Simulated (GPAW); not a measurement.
# Optical spectrum of BN (Qingsongite), level by level

Aim: to see which settings the spectrum of BN (Qingsongite) depends on, and what each costs.

Calculated with GPAW 26.7.0; DFT, PBE, plane-wave PAW (GPAW data sets), scalar-relativistic, RPA, optical limit.

### Step 1. Set-up

The structure is cubic, space group F-43m (No. 216). Conventional cell: a = 3.615 Å, b = 3.615 Å, c = 3.615 Å, α = 90.00°, β = 90.00°, γ = 90.00°. Nearest to N lie 4 B at 1.57 Å. Nearest to B lie 4 N at 1.57 Å. Farther neighbours and most contacts between anions are not listed.

### Step 2. Ground state

First the ground state: is it a metal or has it a gap?

This step: DFT, PBE, plane-wave PAW (GPAW data sets), scalar-relativistic, ground state (GPAW 26.7.0).

The input, gs.py:

```python
from ase import Atoms
from ase.dft.bandgap import bandgap
from gpaw import GPAW, PW, FermiDirac

atoms = Atoms(['N', 'B'],
              cell=[[0.000000000000, 1.807500000000, 1.807500000000],
                    [1.807500000000, 0.000000000000, 1.807500000000],
                    [1.807500000000, 1.807500000000, 0.000000000000]],
              scaled_positions=[[0.750000000000, 0.750000000000, 0.750000000000],
                                [0.000000000000, 0.000000000000, 0.000000000000]],
              pbc=[True, True, True])
atoms.calc = GPAW(mode=PW(500), xc='PBE', kpts={'size': (11, 11, 11), 'gamma': True},
                  occupations=FermiDirac(0.05), maxiter=150, txt='gs.txt')
print('energy (eV)', atoms.get_potential_energy())
print('Fermi level (eV)', atoms.calc.get_fermi_level())
print('valence electrons', atoms.calc.get_number_of_electrons())
print('gap (eV)', bandgap(atoms.calc, output=None)[0])
print('direct gap (eV)', bandgap(atoms.calc, direct=True, output=None)[0])
atoms.calc.write('gs.gpw')
```

Run with:

```console
> OMP_NUM_THREADS=1 python gs.py
```

Numbers of over 12 decimals in the logs are rounded to 6 here.

The log of the run:

```text
__  _  _
 | _ |_)|_||  |
 |__||  | ||/\| - 26.7.0

Versions:
  Python: 3.12.14
  ASE:    3.29.0
  Numpy:  2.5.5
  Scipy:  1.18.1
  Libxc:  7.0.0

Input parameters:
  mode=PW(ecut=500.0),
  kpts=MonkhorstPack(size=(11, 11, 11), gamma=True),
  maxiter=150,
  occupations=Occupations(name='fermi-dirac', width=0.05, fixmagmom=False),
  xc=XC(name='PBE')

Diagonalizing LCAO Hamiltonian
Converting LCAO to pw mode

[...]
|          6 |        18.937 |     0.000 |
|          7 |        20.368 |     0.000 |

Gap: 4.505 eV
Transition (v -> c):
  (s=0, k=0, n=3, [0.00, 0.00, 0.00]) -> (s=0, k=50, n=4, [0.45, 0.45, 0.00])
Direct/indirect transitions are different
Direct gap: 8.794 eV
Transition at: (s=0, k=0, n=3, [0.00, 0.00, 0.00])

--- standard output ---
energy (eV) -16.888443
Fermi level (eV) 12.342739
valence electrons 8.0
gap (eV) 4.505482
direct gap (eV) 8.794418
[key lines of the parts left out:]
Converged in 8 steps
Free energy:     -16.888443
dipole moment: (-3.793056, -3.793056, -3.793056)  # |e|*Ang
```

Run time: 3.6 s. Hardware: 1 thread of Arm Neoverse V2, shared host; peak memory 0.12 GiB.

This step gave:

* energy: -16.89 eV
* Fermi energy: 12.34 eV
* gap on the k-mesh: 4.505 eV
* direct gap on the mesh: 8.794 eV
* electrons: 8

There is a gap, 4.51 eV on this mesh (points off the mesh can give less), so no carriers' term is needed.

### Step 3. Bands for the response

The response needs many more empty bands than the density does.

This step: DFT, PBE, plane-wave PAW (GPAW data sets), scalar-relativistic, bands at fixed density (GPAW 26.7.0).

The input, nscf.py:

```python
from ase.dft.bandgap import bandgap
from gpaw import GPAW, FermiDirac

calc = GPAW('gs.gpw').fixed_density(kpts={'size': (16, 16, 16), 'gamma': True}, nbands=20, convergence={'bands': 14},
                                    occupations=FermiDirac(0.001), txt='nscf.txt')
print('gap (eV)', bandgap(calc, output=None)[0])
print('direct gap (eV)', bandgap(calc, direct=True, output=None)[0])
print('top band over the Fermi level (eV)', min(calc.get_eigenvalues(kpt=k)[13] for k in range(len(calc.get_ibz_k_points()))) - calc.get_fermi_level())
calc.write('full.gpw', mode='all')
```

Run with:

```console
> OMP_NUM_THREADS=1 python nscf.py
```

The log of the run:

```text
Diagonalizing LCAO Hamiltonian
Converting LCAO to pw mode
convergence criteria:
- Maximum integral of absolute [eigenst]ate change: 4e-08 eV^2 / valence electron
maximum number of iterations: 150

SCF iterations
|iter     |      energy | eigst |  dens |
|iter:   1||             | +2.90 |       |
|iter:   2||             | +1.17 |       |
|iter:   3||             | -1.19 |       |
|iter:   4||             | -2.96 |       |
|iter:   5||             | -5.06 |       |
|iter:   6||             | -6.68 |       |
|iter:   7||             | -7.93c|       |
SCF steps: 7
  __  _  _
 | _ |_)|_||  |
 |__||  | ||/\| - 26.7.0

Versions:
  Python: 3.12.14
  ASE:    3.29.0
  Numpy:  2.5.5
  Scipy:  1.18.1
  Libxc:  7.0.0

Input parameters:
  mode=PW(ecut=500.0),
  convergence={'bands': 14},
  gpts=array([14, 14, 14]),
  kpts=MonkhorstPack(size=(16, 16, 16), gamma=True),
  maxiter=150,
  nbands=20,
  occupations=Occupations(name='fermi-dirac', width=0.001, fixmagmom=False),
  parallel={},
  xc=XC(name='PBE')

--- standard output ---
gap (eV) 4.401130
direct gap (eV) 8.794418
top band over the Fermi level (eV) 26.154700
```

The job ended after 12 s (1 thread; peak memory 0.15 GiB).

This step gave:

- gap on the k-mesh: 4.401 eV

### Step 4. Dielectric function, RPA

Transitions between filled and empty bands, summed over the zone, give the optical response, so mesh, band count and broadening shape it.

The induced potential is part of this response.

This step: DFT, PBE, plane-wave PAW (GPAW data sets), scalar-relativistic, RPA, optical limit (GPAW 26.7.0).

The input, df.py:

```python
from gpaw.response.df import DielectricFunction

df = DielectricFunction('full.gpw', frequencies={'type': 'nonlinear', 'domega0': 0.03, 'omega2': 8},
                        ecut=60,
                        eta=0.2,
                        nbands=14,
                        txt='df.txt')
for direction in ['x']:
    df.get_dielectric_function(xc='RPA', direction=direction, filename=f'df_{direction}.csv')
```

Run with:

```console
> OMP_NUM_THREADS=1 python df.py
```

The log of the run:

```text
Using integrator: PointIntegrator
NonLinearFrequencyDescriptor(from 0.000 to 64.253 eV, 496 points)
Nonperiodic BCs:  [False False False]
Using integrator: PointIntegrator
NonLinearFrequencyDescriptor(from 0.000 to 64.253 eV, 496 points)
Nonperiodic BCs:  [False False False]

Calculating chi0 body with:
    Ground state adapter containing:
    Number of spins: 1
    Number of kpoints: 4096
    Number of irreducible kpoints: 145
    Number of completely occupied states: 4
    Number of partially occupied states: 4

    Linear response parametrization:
    q_c: [0.0, 0.0, 0.0]
[...]
Calculating chi0 optical extensions with:
    Ground state adapter containing:
    Number of spins: 1
    Number of kpoints: 4096
    Number of irreducible kpoints: 145
    Number of completely occupied states: 4
    Number of partially occupied states: 4

    Linear response parametrization:
    Number of frequency points: 496
    Planewave cutoff: 60.0
    Number of bands: 14
    Number of planewaves: 15
    Broadening (eta): 0.2
Integrating chi0 head and wings.

Symmetries of q_c:
    Direct symmetries (Uq -> q): 24
    Indirect symmetries (TUq -> q): 24
In total 48 allowed symmetries.

145 groups of equivalent kpoints. 96.4599609375% reduction.

Integral kind: spectral function wings
```

Run time: 2.7 s. Hardware: 1 thread; peak memory 0.2 GiB.

Numbers from this step:

```
electronic dielectric constant ε∞, mean over x, y and z (by symmetry where fewer were run) : 4.527
main peak of Im epsilon, first axis                                                        : 11.93 eV
```

Values under the direct gap are tails of Lorentzian lines. The Im ε, E ∥ x by photon energy; read off at these points:

photon energy (eV), Im ε, E ∥ x and a bar:
```
      0.0        0.0 
      1.0        0.0 
      2.0        0.0 
      3.0        0.0 
      4.0        0.0 
      5.0        0.1 
      6.0        0.1 
      7.0        0.2 
      8.0        0.4 #
      9.0        2.1 #####
     10.0        6.7 ###############
     11.0        8.9 ####################
     12.0       13.6 ##############################
     13.0        8.3 ##################
     14.0        5.5 ############
     14.6        6.9 ###############
     15.0        5.5 ############
     16.0        4.1 #########
     17.0        3.2 #######
     18.0        2.0 ####
     19.0        1.6 ####
     20.0        1.3 ###
     21.0        1.2 ###
```

### Step 5. ALDA kernel

The adiabatic LDA kernel adds short-range exchange and correlation to the response; in crystals it binds no excitons.

This step: DFT, PBE, plane-wave PAW (GPAW data sets), scalar-relativistic, linear-response TDDFT with the ALDA kernel, optical limit (GPAW 26.7.0).

Edit df.py of step 4 so:

```diff
@@ -8,2 +8,2 @@
 for direction in ['x']:
-    df.get_dielectric_function(xc='RPA', direction=direction, filename=f'df_{direction}.csv')
+    df.get_dielectric_function(xc='ALDA', direction=direction, filename=f'df_{direction}.csv')
```

Run with:

```console
> OMP_NUM_THREADS=1 python df.py
```

The log of the run:

```text
Using integrator: PointIntegrator
NonLinearFrequencyDescriptor(from 0.000 to 64.253 eV, 496 points)
Nonperiodic BCs:  [False False False]
Using integrator: PointIntegrator
NonLinearFrequencyDescriptor(from 0.000 to 64.253 eV, 496 points)
Nonperiodic BCs:  [False False False]

Calculating chi0 body with:
    Ground state adapter containing:
    Number of spins: 1
    Number of kpoints: 4096
    Number of irreducible kpoints: 145
    Number of completely occupied states: 4
    Number of partially occupied states: 4

    Linear response parametrization:
    q_c: [0.0, 0.0, 0.0]
[...]
Calculating chi0 optical extensions with:
    Ground state adapter containing:
    Number of spins: 1
    Number of kpoints: 4096
    Number of irreducible kpoints: 145
    Number of completely occupied states: 4
    Number of partially occupied states: 4

    Linear response parametrization:
    Number of frequency points: 496
    Planewave cutoff: 60.0
    Number of bands: 14
    Number of planewaves: 15
    Broadening (eta): 0.2
Integrating chi0 head and wings.

Symmetries of q_c:
    Direct symmetries (Uq -> q): 24
    Indirect symmetries (TUq -> q): 24
In total 48 allowed symmetries.

145 groups of equivalent kpoints. 96.4599609375% reduction.

Integral kind: spectral function wings
```

Elapsed: 2.9 s, on 1 thread; peak memory 0.23 GiB.

Read-outs, printed or worked out from the files:

| Item | Value |
| --- | --- |
| electronic dielectric constant ε∞, mean over x, y and z (by symmetry where fewer were run) | 4.584 |
| main peak of Im epsilon, first axis | 11.92 eV |

The runs together. Table of Im ε by photon energy; read off at these points:

```
photon energy (eV)  base run  ALDA kernel
               0.0         0            0
               1.0   0.00913      0.00934
               2.0    0.0191       0.0196
               3.0    0.0310       0.0318
               4.0    0.0466       0.0477
               5.0    0.0688       0.0706
               6.0     0.105        0.107
               7.0     0.172        0.177
               8.0     0.352        0.363
               9.0      2.09         2.17
              10.0      6.73         7.02
              11.0      8.89         9.16
              12.0      13.6         13.9
              13.0      8.32         8.40
              14.0      5.52         5.58
              14.6      6.92         7.03
              15.0      5.52         5.53
              16.0      4.13         4.14
              17.0      3.21         3.18
              18.0      1.98         1.98
              19.0      1.62         1.60
              20.0      1.28         1.27
              21.0      1.16         1.17
```

ε∞ goes from 4.53 to 4.58 and the main peak stays at 11.9 eV, at about the same cost with the bands' step included (this step alone took 2.9 s, against 2.7 s).

### Step 6. Results

| Item | Value |
| --- | --- |
| electronic dielectric constant ε∞, mean over x, y and z (by symmetry where fewer were run) (RPA) | 4.53 |
| main peak of Im epsilon, first axis | 11.9 eV |

**Reading.** ε∞ moves in “ALDA kernel” (+1 %). On the mesh the gap is 4.40 eV and the least direct gap 8.79 eV, so on this mesh the band edges lie at different points. In the base spectrum excitons and phonon-assisted transitions are missing; PBE gaps are as a rule too small, which pulls the onset down and ε∞ up. The sum runs over mesh points, so small or evenly spaced maxima can still be ripples of the mesh.

[Machine, clock and banner lines and Python warnings are left out of the logs.]

[Logs are printed without paths, hosts, clocks, repeated set-up lines and the standing remarks that a program may print on its own settings, such as how far it seeks lower states.]

[Hosts, paths, dates, database ids (printed as entryN), source tags and the programs' standing remarks are cut or masked in the printed files.]
